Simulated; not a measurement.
# Band extrema and thermoelectric coefficients of FeS2 (Marcasite)

Aim: where do the bands of FeS2 (Marcasite) have their extrema, how heavy are electrons and holes, and what Seebeck coefficient follows?

Method: DFT LDA, scalar-relativistic, plane waves, PAW.

**Measured values to reproduce.**

“Synthetic control over polymorph formation in the d-band semiconductor system FeS2” (2021, pmc:8549780) reports for FeS2, marcasite, by soft X-ray emission and absorption spectroscopy (hydrothermally grown single crystal): band gap (valence band maximum to conduction band minimum from S L-edge XES/XAS) 0.73 eV [Gap from derivative inflection points of S L-edge XES and S 2p XAS onsets; core-hole …].

The database entry behind the starting cell differs from later determinations by our own check (an axis about 0.6 % short against later determinations), so it need not match the best structure at ambient conditions.

**1. The structure**

Symmetry: Pnnm, No. 58, orthorhombic system. Conventional cell: a = 4.440 Å, b = 5.390 Å, c = 3.370 Å, α = 90.00°, β = 90.00°, γ = 90.00°. Fe has 6 S at 2.21 to 2.24 Å nearest. Nearest to S lie 3 Fe at 2.21 to 2.24 Å and 1 S at 2.25 Å. Farther neighbours and most contacts between anions are not listed.

**2. A first look on a coarse mesh**

A cheap first run: it tells metal from semiconductor and sets the mesh and the occupations of what follows.

input.yaml

```yaml
crystal:
  lattice:
    - [4.44, 0.0, 0.0]
    - [0.0, 5.39, 0.0]
    - [0.0, 0.0, 3.37]
  atoms:
    - { symbol: Fe, position: [0.0, 0.0, 0.0] }
    - { symbol: Fe, position: [0.5, 0.5, 0.5] }
    - { symbol: S, position: [0.203, 0.375, 0.0] }
    - { symbol: S, position: [0.297, 0.875, 0.5] }
    - { symbol: S, position: [0.797, 0.625, 0.0] }
    - { symbol: S, position: [0.703, 0.125, 0.5] }
kpoints:
  mp_grid: { grid: [4, 4, 6] }
hamiltonian:
  xc: lda
scf:
  occupations: { method: gaussian, width: 0.1 }
output:
  forces: true
  stress: true
  eigenvalues: true
```

Started as:

```sh
$ dft run input.yaml --threads 16 --pin off --max-ram 61440MiB --backend cuda --events-out ev --progress --plain --runs-dir out
```

Numbers of over 12 decimals in the logs are rounded to 6 here.

Output:

```text
Engine: dft, aarch64-unknown-linux-gnu
Pseudopotentials: kind: paw
Pseudopotential: Fe, paw, valence charge 16, recommended cutoff 420 eV (normal), Fe.paw
Pseudopotential: S, paw, valence charge 6, recommended cutoff 420 eV (normal), S.paw
Functional definition: SPW92
  exchange = slater_x
  correlation = pw_c
concurrent solve slots: 12 of 16 are kept, ahead of what memory takes: no pass of the eigensolver takes more rounds on 12
device memory: the entry about to start is reckoned to put 7.2 GiB on a device that reports 182.5 GiB free
GPU FFT provider: cuFFT
GPU libraries: cuBLAS 13.8.1, cuFFT 12.4.0, cuSOLVER 12.3.2
GPU matrix products: emulated (plane waves: as basis.precision tells), large ones in fixed point in workspaces of 1.00 GiB
Crystal: 6 atoms, lattice volume = 80.649 Å³
Basis set: ecut = 420 eV, 1587 PW (Γ)
Bands: 34, of which v1, the nominal top of the filled ones, is band 28 counted from 1 (27 counted from 0)
Symmetry: 8 space group operations
Space group: Pnnm (ITA 58), of the structure as read, at distance tolerance 4.3e-5 Å
k-points: 36 of 96
Non-local potential: Fe, projectors of the file, l = 0: 3, l = 1: 2, l = 2: 3, l = 3: 1
Non-local potential: S, projectors of the file, l = 0: 2, l = 1: 2, l = 2: 2
PAW form: soft (Blöchl's): semilocal exchange-correlation on the pseudo side does not see the compensation charge
PAW frozen core: Fe, regenerated for the run's functional, and the local potential with it (the file was generated under x = pbe(κ = 0.804, μ = 0.219515), c = pbe(β = 0.066725))
PAW frozen core: S, regenerated for the run's functional, and the local potential with it (the file was generated under x = pbe(κ = 0.804, μ = 0.219515), c = pbe(β = 0.066725))
PAW one-centre angular grid: Fe, 590 points (default); XC on 64 Gauss nodes
PAW one-centre angular grid: S, 110 points (default); XC on 64 Gauss nodes
Initial density: superposition of atomic densities (neutral atoms: chi_scale 0, normalization atom), corrected by the library's trained network
Initial wavefunctions: pseudopotential atomic-orbital guess
GPU buffer pool allocated for 28800 grid points (all kernels)
GPU transforms: local potential and band sums: pruned to the plane-wave sphere, on 30×40×24
Functional: x = slater, c = lda
SCF iter   1: F=—  HF=-12322.699998 eV  |F-HF|=—  |Δ(HF+E_count)|=         —  Δρ=1.07e-2  dr2=5.29e-2  ethr=1.77e-3  ⟨swp⟩=5.8  Hψ=4956  notcnv=0
preconditioner: auto → Resta (q_TF=auto, 2.567 Å⁻¹)  ε∞=13.4  [insulator: Δε(μ)=0.785 eV  Ē_g=7.425 eV  σ=0.100 eV  W_gap=1.00  n_scr=20 (ndim 8)  ℏωp=26.2 eV  f_vac=0.000  D(μ)=0.00/eV (n_scr^D=0)  ε∞_Penn≈13.4]
SCF iter   2: F=—  HF=-12322.689274 eV  |F-HF|=—  |Δ(HF+E_count)|=   1.07e-2  Δρ=5.88e-3  dr2=2.15e-2  ethr=9.45e-5  ⟨swp⟩=1.3  Hψ=1531  notcnv=0  defer=2
SCF iter   3: F=—  HF=-12322.684762 eV  |F-HF|=—  |Δ(HF+E_count)|=   4.51e-3  Δρ=7.02e-4  dr2=3.29e-4  ethr=3.84e-5  ⟨swp⟩=2.4  Hψ=1542  notcnv=0  defer=2
SCF iter   4: F=—  HF=-12322.684751 eV  |F-HF|=—  |Δ(HF+E_count)|=   1.09e-5  Δρ=2.40e-4  dr2=3.47e-5  ethr=5.88e-7  ⟨swp⟩=2.5  Hψ=2090  notcnv=0  defer=2
SCF iter   5: F=—  HF=-12322.685309 eV  |F-HF|=—  |Δ(HF+E_count)|=   5.58e-4  Δρ=4.54e-5  dr2=1.53e-6  ethr=6.20e-8  ⟨swp⟩=2.4  Hψ=1760  notcnv=0  defer=3
SCF iter   6: F=—  HF=-12322.685309 eV  |F-HF|=—  |Δ(HF+E_count)|=   1.00e-7  Δρ=1.65e-5  dr2=1.39e-7  ethr=2.73e-9  ⟨swp⟩=2.2  Hψ=1601  notcnv=0  defer=3
SCF iter   7: F=-12322.685309 eV  HF=-12322.685309 eV  |F-HF|=3.86e-9  |Δ(HF+E_count)|=   2.42e-8  Δρ=3.68e-6  dr2=1.04e-8  ethr=1.79e-10  ⟨swp⟩=7.4  Hψ=5102  notcnv=0
SCF 1 converged in 7 iterations: F = -12322.685309 eV  dr2 = 1.04e-8
  greatest PAW one-centre occupation: 1.001 electrons in one spin orbital (limit 2), on the Fe atom at site 1 (counted from 0), in its partial waves of l = 1
SCF converged after 7 iterations
Free energy (F): -12322.685309 eV
Harris-Foulkes:  -12322.685309 eV  (|F-HF|=3.86e-9)
Internal energy: -12322.685309 eV  (E = F + TS)
E sigma→0 (E₀):  -12322.685309 eV
Fermi energy:    12.815155 eV
--- Per-component energies (eV) ---
  E_band       = -489.383656
  E_kinetic    = 1149.036847
  E_local      = -6161.287134  (includes V_loc(G=0)·N_el)
  E_nonlocal   = 552.710876
  E_hartree    = 2622.691625
  E_xc         = -626.412063
  E_vxc        = -663.621226  (∫ρ·V_xc dr)
  E_paw        = -4881.699998  (= ΣΔE_a)
  E_vpaw       = -611.610404  (= ΣTr[D̂ρ^β])
  E_aug_tail   = 0.001587  (compensation charges beyond the density's cutoff)
  E_ewald      = -4979.142911
  E_core_change = 1.415861  (= ΣΔE_core)
  E_smearing   = -0.000000  (= −TS)
  E_closure    = -0.000000  (closes the sum)
  Σ components = -12322.685309   (vs F -12322.685309, Δ=0.00e0)
--- Forces (eV/Å), atoms counted from 1 ---
  atom   1  Fe     0.00000000     0.00000000    -0.00000000
  atom   2  Fe     0.00000000     0.00000000     0.00000000
  atom   3  S      0.36628868    -0.03961200     0.00000000
  atom   4  S     -0.36628868    -0.03961200    -0.00000000
  atom   5  S     -0.36628868     0.03961200     0.00000000
  atom   6  S      0.36628868     0.03961200     0.00000000
  max |Σ_I F_I| component: 1.39e-17 eV/Å
--- Stress (GPa, compression-positive) ---
       -9.930690      -0.000000      -0.000000
       -0.000000      -9.224600      -0.000000
       -0.000000      -0.000000      -9.687783
  P = ⅓ Tr σ = -9.6144 GPa (-96.144 kbar)
--- Band table (eV; the first three rows and the last of 36) ---
  k-point 0: bands = [... 24 lower, 11.4372, 11.6198, 11.6528, 11.8934, 13.5835, 13.8212, 15.1070, 15.4915, ... 2 higher]
  k-point 1: bands = [... 24 lower, 11.3992, 11.5134, 12.1765, 12.2658, 13.8928, 13.9049, 14.6160, 15.1357, ... 2 higher]
  k-point 2: bands = [... 24 lower, 11.3526, 11.5112, 12.2220, 12.3724, 13.6916, 14.0229, 14.1272, 14.4918, ... 2 higher]
  k-point 35: bands = [... 24 lower, 11.7939, 11.7939, 12.1068, 12.1068, 13.9912, 13.9912, 14.4943, 14.4943, ... 2 higher]
```

It took 1.8 s on 1 × NVIDIA GB200 with 16 threads of Arm Neoverse V2, shared host; peak memory 1.1 GiB; 3.3 s of CPU time.

In the SCF lines HF is the Harris–Foulkes energy and dr2 the Hartree energy of the density residual, in eV; the loop may stop once dr2 is under the threshold and the program's other checks hold. Hψ counts applications of the Hamiltonian.

This run has no spin polarisation, although Fe can carry a moment.

A gap read on the k-mesh alone can miss the band edges.

Numbers from this step:

```
free energy                         : -12322.6853 eV
pressure                            : -9.614 GPa
energy per atom                     : -2053.7809 eV
volume per atom                     : 13.44 Å³
VBM k                               : 0.25, 0, 0.1667
CBM k                               : 0, -0.5, -0.5
gap on the ground-state mesh        : 0.7828 eV
direct gap on the ground-state mesh : 1.069 eV
```

Force by atom:

```csv
atom,x (eV/Å),y (eV/Å),z (eV/Å),size
Fe1,0.000,0.000,0.000,0.000
Fe2,0.000,0.000,0.000,0.000
S3,0.366,-0.040,0.000,0.368
S4,-0.366,-0.040,0.000,0.368
S5,-0.366,0.040,0.000,0.368
S6,0.366,0.040,0.000,0.368
```

The cell starts stretched (-9.6 GPa), and the mesh shows a gap of 0.78 eV.

**3. Rough relaxation**

The start is far from rest, so a rough relaxation on the coarse mesh comes first.

Edit input.yaml of step 2 so:

```diff
@@ -22 +22,6 @@
   eigenvalues: true
+relax:
+  adjacent_minimum: "off"
+  f_tol: 0.05
+  max_steps: 80
+  cell: { stress_tol: 0.5 }
```

Output:

```text
[...]
Crystal: 6 atoms, lattice volume = 80.649 Å³
Basis set: ecut = 420 eV, 1587 PW (Γ)
Bands: 34, of which v1, the nominal top of the filled ones, is band 28 counted from 1 (27 counted from 0)
Symmetry: 8 space group operations
[...]
k-points: 36 of 96
[...]
SCF iter   1: F=—  HF=-12322.699997 eV  |F-HF|=—  |Δ(HF+E_count)|=         —  Δρ=1.07e-2  dr2=5.29e-2  ethr=1.77e-3  ⟨swp⟩=5.8  Hψ=4956  notcnv=0
[...]
SCF iter   2: F=—  HF=-12322.689279 eV  |F-HF|=—  |Δ(HF+E_count)|=   1.07e-2  Δρ=5.88e-3  dr2=2.15e-2  ethr=9.45e-5  ⟨swp⟩=1.3  Hψ=1531  notcnv=0  defer=2
[...]
SCF iter   7: F=-12322.685309 eV  HF=-12322.685309 eV  |F-HF|=3.85e-9  |Δ(HF+E_count)|=   2.41e-8  Δρ=3.68e-6  dr2=1.04e-8  ethr=1.79e-10  ⟨swp⟩=7.4  Hψ=5092  notcnv=0
SCF 1 converged in 7 iterations: F = -12322.685309 eV  dr2 = 1.04e-8
[...]
relax step   1: F+E_penalty+E_count = -12322.68530896 eV  Δ(F+E_penalty+E_count) = +0.000e0 eV  max|allowed force component| = 3.663e-1 eV/Å  Δτ_max = 0.0000 Å  P = -9.614 GPa  Ω = 80.649 Å³  (7 SCF iters, dr2 threshold 1.00e-7 eV, accepted)
[...]
Crystal: 6 atoms, lattice volume = 77.784 Å³
Basis set: ecut = 420 eV, 1529 PW (Γ)
[...]
iter 1 solved again at ethr=7.08e-5 eV; its pass at ethr=3.10e-3 eV (dr2=3.96e-2 eV) is discarded
[...]
SCF iter   2: F=—  HF=-12322.823988 eV  |F-HF|=—  |Δ(HF+E_count)|=   4.99e-3  Δρ=3.23e-3  dr2=1.29e-2  ethr=6.77e-5  ⟨swp⟩=1.0  Hψ=1224  notcnv=0
[...]
SCF iter   6: F=-12322.821752 eV  HF=-12322.821752 eV  |F-HF|=2.60e-8  |Δ(HF+E_count)|=   3.20e-8  Δρ=1.09e-5  dr2=6.91e-8  ethr=1.07e-9  ⟨swp⟩=5.2  Hψ=5159  notcnv=0
SCF 2 converged in 6 iterations: F = -12322.821752 eV  dr2 = 6.91e-8
relax step   2: F+E_penalty+E_count = -12322.82175238 eV  Δ(F+E_penalty+E_count) = -1.364e-1 eV  max|allowed force component| = 1.689e-1 eV/Å  Δτ_max = 0.0136 Å  P = -3.881 GPa  Ω = 77.784 Å³  energy of the carried Pulay correction = +1.415e-3 eV  (6 SCF iters, dr2 threshold 6.00e-7 eV, accepted)
[...]
relax step   3: F+E_penalty+E_count = -12322.84415052 eV  Δ(F+E_penalty+E_count) = -2.240e-2 eV  max|allowed force component| = 1.873e-2 eV/Å  Δτ_max = 0.0060 Å  P = +0.786 GPa  Ω = 75.882 Å³  energy of the carried Pulay correction = +2.384e-3 eV  (6 SCF iters, dr2 threshold 6.00e-7 eV, accepted)
[...]
relax step   4: F+E_penalty+E_count = -12322.84532471 eV  Δ(F+E_penalty+E_count) = -1.174e-3 eV  max|allowed force component| = 2.038e-2 eV/Å  Δτ_max = 0.0024 Å  P = +0.099 GPa  Ω = 76.125 Å³  energy of the carried Pulay correction = +2.258e-3 eV  (6 SCF iters, dr2 threshold 6.00e-7 eV, accepted)
[...]
relax step   5: F+E_penalty+E_count = -12322.84565814 eV  Δ(F+E_penalty+E_count) = -3.334e-4 eV  max|allowed force component| = 5.754e-3 eV/Å  Δτ_max = 0.0013 Å  P = +0.023 GPa  Ω = 76.173 Å³  energy of the carried Pulay correction = +2.234e-3 eV  (6 SCF iters, dr2 threshold 6.00e-7 eV, accepted)
[...]
relax step   6: F+E_penalty+E_count = -12322.84395376 eV  Δ(F+E_penalty+E_count) = +1.704e-3 eV  max|allowed force component| = 5.551e-3 eV/Å  Δτ_max = 0.0000 Å  P = -0.005 GPa  Ω = 76.173 Å³  stress off target by 2.11e-2 GPa  SCF on the basis re-selected at this cell (its energy is not comparable with the rows above)  (6 SCF iters)
basis re-selected at this cell: Δ(F+E_penalty+E_count) = +1.704e-3 eV, ΔP = -0.028 GPa vs the last step (what re-selecting the basis moved, of the pressure what is left beyond the Pulay correction that the steps carried, after the strain that the cell walked since its last selection, with what the two solves' SCF thresholds leave and, on support functions, any second-order correction that the steps lacked; it is no measure of the basis error at this ecutwfc). The dense FFT grid was sized anew with the basis: this SCF ran on 30×36×24 points, the steps before it on 30×40×24, so part of this shift can come from that change (see relax.cell in the input reference). [rest of the remark cut]
SCF converged after 6 iterations
Free energy (F): -12322.843954 eV
[...]
Internal energy: -12322.843954 eV  (E = F + TS)
E sigma→0 (E₀):  -12322.843954 eV
Fermi energy:    13.920851 eV
[...]
--- Forces (eV/Å), atoms counted from 1 ---
  atom   1  Fe     0.00000000    -0.00000000     0.00000000
  atom   2  Fe    -0.00000000     0.00000000     0.00000000
  atom   3  S      0.00555058    -0.00353702    -0.00000000
  atom   4  S     -0.00555058    -0.00353702    -0.00000000
  atom   5  S     -0.00555058     0.00353702     0.00000000
  atom   6  S      0.00555058     0.00353702     0.00000000
  max |Σ_I F_I| component: 1.73e-18 eV/Å
--- Stress (GPa, compression-positive) ---
        0.017423       0.000000      -0.000000
        0.000000      -0.012632       0.000000
       -0.000000       0.000000      -0.021057
  P = ⅓ Tr σ = -0.0054 GPa (-0.054 kbar)
--- Band table (eV; the first three rows and the last of 36) ---
  k-point 0: bands = [... 24 lower, 12.3632, 12.5405, 12.5429, 12.9131, 14.5467, 15.0155, 16.3326, 16.7904, ... 2 higher]
  k-point 1: bands = [... 24 lower, 12.2833, 12.4227, 13.1983, 13.2945, 14.9065, 15.1200, 15.8691, 16.4484, ... 2 higher]
  k-point 2: bands = [... 24 lower, 12.2349, 12.4278, 13.1917, 13.3221, 14.8842, 15.1866, 15.2574, 15.6903, ... 2 higher]
  k-point 35: bands = [... 24 lower, 12.7428, 12.7428, 13.0035, 13.0035, 15.0815, 15.0815, 15.7349, 15.7349, ... 2 higher]
--- Relaxed structure (5 steps of the walk, 5 accepted, 1 SCFs on fresh bases) ---
  F+E_penalty+E_count = -12322.84395376 eV   max|allowed force component| = 5.551e-3 eV/Å   (the final SCF, on the basis selected at the relaxed cell)
  cell:  # Å, volume = 76.1733 Å³
    - [4.334153, 0, 0]
    - [0, 5.294196, -9.784258032328748e-18]
    - [0, -6.117430346743578e-18, 3.319698]
  atoms:
    - { symbol: Fe, position: [0, 0, 0] }
    - { symbol: Fe, position: [0.5, 0.500000, 0.500000] }
    - { symbol: S, position: [0.207601, 0.373982, 0] }
    - { symbol: S, position: [0.292399, 0.873982, 0.500000] }
    - { symbol: S, position: [0.792399, 0.626018, 0] }
    - { symbol: S, position: [0.707601, 0.126018, 0.500000] }
```

Run time: 4.3 s. Hardware: 1 × NVIDIA GB200 with 16 threads; peak memory 1.1 GiB.

The steps of the relaxation:

```csv
step,energy less that of the first step (eV),largest force component (eV/Å),pressure (GPa),volume (Å³)
1,0.0000,0.3663,-9.61,80.65
2,-0.1364,0.1689,-3.88,77.78
3,-0.1588,0.0187,0.79,75.88
4,-0.1600,0.0204,0.10,76.12
5,-0.1603,0.0058,0.02,76.17
6*,-0.1586,0.0056,-0.01,76.17
```

Relaxation steps marked * repeat the geometry before them on a plane-wave basis chosen anew for their cell, so energy and pressure can jump there.

The run keeps the 8 symmetry operations that it works with, so distortions that break them were not tested.

```csv
"conventional cell, symmetrised",before,after,change
a (Å),4.440,4.334,-2.4 %
b (Å),5.390,5.294,-1.8 %
c (Å),3.370,3.320,-1.5 %
volume (Å³/atom),13.44,12.70,-5.6 %
```

The atoms that moved most (Å, as changes of fractional coordinates times the final cell):

```csv
atom,dx,dy,dz,length
S5,-0.020,0.005,0.000,0.021
S4,-0.020,-0.005,0.000,0.021
S3,0.020,-0.005,0.000,0.021
S6,0.020,0.005,0.000,0.021
```

The relaxed structure:

```cif
data_structure
_symmetry_space_group_name_H-M 'P 1'
_symmetry_Int_Tables_number 1
_cell_length_a 4.3342
_cell_length_b 5.2942
_cell_length_c 3.3197
_cell_angle_alpha 90.000
_cell_angle_beta 90.000
_cell_angle_gamma 90.000
_cell_volume 76.17
loop_
_atom_site_label
_atom_site_type_symbol
_atom_site_fract_x
_atom_site_fract_y
_atom_site_fract_z
_atom_site_occupancy
Fe1 Fe 0.00000 0.00000 0.00000 1
Fe2 Fe 0.50000 0.50000 0.50000 1
S3 S 0.20760 0.37398 0.00000 1
S4 S 0.29240 0.87398 0.50000 1
S5 S 0.79240 0.62602 0.00000 1
S6 S 0.70760 0.12602 0.50000 1
```

This step gave:

```
free energy                         : -12322.8440 eV
pressure                            : -0.005422 GPa
energy per atom                     : -2053.8073 eV
volume per atom                     : 12.70 Å³
gap on the ground-state mesh        : 0.9772 eV
direct gap on the ground-state mesh : 1.283 eV
```

The relaxation ends with a largest force component of 0.0056 eV/Å and a pressure of -0.01 GPa.

**4. Relaxation**

Band edges move by tens of meV for each per cent of volume, so cell and ions are relaxed before anything is read from the bands.

input.yaml

```yaml
crystal:
  lattice:
    - [4.3341529663, 0.0, 0.0]
    - [0.0, 5.2941961567, 0.0]
    - [0.0, 0.0, 3.3196977919]
  atoms:
    - { symbol: Fe, position: [0.0, 0.0, 0.0] }
    - { symbol: Fe, position: [0.5, 0.5, 0.5] }
    - { symbol: S, position: [0.2076008709, 0.3739815278, 0.0] }
    - { symbol: S, position: [0.2923991291, 0.8739815278, 0.5] }
    - { symbol: S, position: [0.7923991291, 0.6260184722, 0.0] }
    - { symbol: S, position: [0.7076008709, 0.1260184722, 0.5] }
kpoints:
  mp_grid: { grid: [6, 6, 8] }
hamiltonian:
  xc: lda
scf:
  occupations: { method: gaussian, width: 0.02 }
output:
  forces: true
  stress: true
  eigenvalues: true
relax:
  adjacent_minimum: "off"
  f_tol: 0.005
  max_steps: 80
  cell: { stress_tol: 0.05 }
```

Output:

```text
[...]
Crystal: 6 atoms, lattice volume = 76.173 Å³
Basis set: ecut = 420 eV, 1497 PW (Γ)
Bands: 34, of which v1, the nominal top of the filled ones, is band 28 counted from 1 (27 counted from 0)
Symmetry: 8 space group operations
[...]
k-points: 80 of 288
[...]
cell:  # Å, volume = 76.1793 Å³
    - [4.334474, 0, 0]
    - [0, 5.294466, 0]
    - [0, 0, 3.319546]
  atoms:
    - { symbol: Fe, position: [0, 0, 0] }
    - { symbol: Fe, position: [0.500000, 0.5, 0.5] }
    - { symbol: S, position: [0.207794, 0.373915, 0] }
    - { symbol: S, position: [0.292206, 0.873915, 0.5] }
    - { symbol: S, position: [0.792206, 0.626085, 0] }
    - { symbol: S, position: [0.707794, 0.126085, 0.5] }
[key lines of the parts left out:]
SCF converged after 7 iterations
Free energy (F): -12322.843632 eV
Fermi energy:    13.920278 eV
P = ⅓ Tr σ = 0.0012 GPa (0.012 kbar)
```

The job ended after 3.8 s (1 × NVIDIA GB200 with 16 threads; peak memory 1.1 GiB).

Little changed from the start: no atom moved by 0.005 Å and no cell edge by 0.1 %.

This step gave:

```yaml
free_energy: -12322.8436 eV
pressure: 0.001194 GPa
vbm_k: 0.1667, 0, 0.25
gap_on_the_ground_state_mesh: 0.9625 eV
direct_gap_on_the_ground_state_mesh: 1.291 eV
```

**5. Tighter thresholds**

The runs that follow take small differences, which need a base closer to rest than an ordinary relaxation gives.

input.yaml

```yaml
crystal:
  lattice:
    - [4.334473892, 0.0, 0.0]
    - [0.0, 5.29446641, 0.0]
    - [0.0, 0.0, 3.3195456919]
  atoms:
    - { symbol: Fe, position: [0.0, 0.0, 0.0] }
    - { symbol: Fe, position: [0.5, 0.5, 0.5] }
    - { symbol: S, position: [0.2077942143, 0.3739149589, 0.0] }
    - { symbol: S, position: [0.2922057857, 0.8739149589, 0.5] }
    - { symbol: S, position: [0.7922057857, 0.6260850411, 0.0] }
    - { symbol: S, position: [0.7077942143, 0.1260850411, 0.5] }
kpoints:
  mp_grid: { grid: [6, 6, 8] }
hamiltonian:
  xc: lda
scf:
  occupations: { method: fixed }
output:
  forces: true
  stress: true
  eigenvalues: true
relax:
  adjacent_minimum: "off"
  f_tol: 0.001
  max_steps: 60
  cell: { stress_tol: 0.01 }
```

Output:

```text
[...]
Crystal: 6 atoms, lattice volume = 76.179 Å³
Basis set: ecut = 420 eV, 1497 PW (Γ)
Bands: 34, of which v1, the nominal top of the filled ones, is band 28 counted from 1 (27 counted from 0)
Symmetry: 8 space group operations
[...]
k-points: 80 of 288
[...]
cell:  # Å, volume = 76.1799 Å³
    - [4.334540, 0, 0]
    - [0, 5.294240, 0]
    - [0, 0, 3.319663]
  atoms:
    - { symbol: Fe, position: [0, 0, 0] }
    - { symbol: Fe, position: [0.5, 0.500000, 0.500000] }
    - { symbol: S, position: [0.207795, 0.373918, 0] }
    - { symbol: S, position: [0.292205, 0.873918, 0.500000] }
    - { symbol: S, position: [0.792205, 0.626082, 0] }
    - { symbol: S, position: [0.707795, 0.126082, 0.500000] }
[key lines of the parts left out:]
SCF converged after 5 iterations
Free energy (F): -12322.843631 eV
Fermi energy:    13.438693 eV
P = ⅓ Tr σ = -0.0000 GPa (-0.000 kbar)
```

The job ended after 3.5 s (1 × NVIDIA GB200 with 16 threads; peak memory 1.1 GiB; 7.2 s of CPU time).

Little changed from the start: no atom moved by 0.005 Å and no cell edge by 0.1 %.

This step gave:

| Quantity | Value |
| --- | --- |
| pressure | -8.17e-6 GPa |

[end of part 1 of 3]

[Launcher and loader lines and one remark on files are left out of these logs.]

[Logs are printed without paths, hosts, clocks, repeated set-up lines and the standing remarks that a program may print on its own settings, such as how far it seeks lower states.]

[Hosts, paths, dates, database ids (printed as entryN), source tags and the programs' standing remarks are cut or masked in the printed files.]
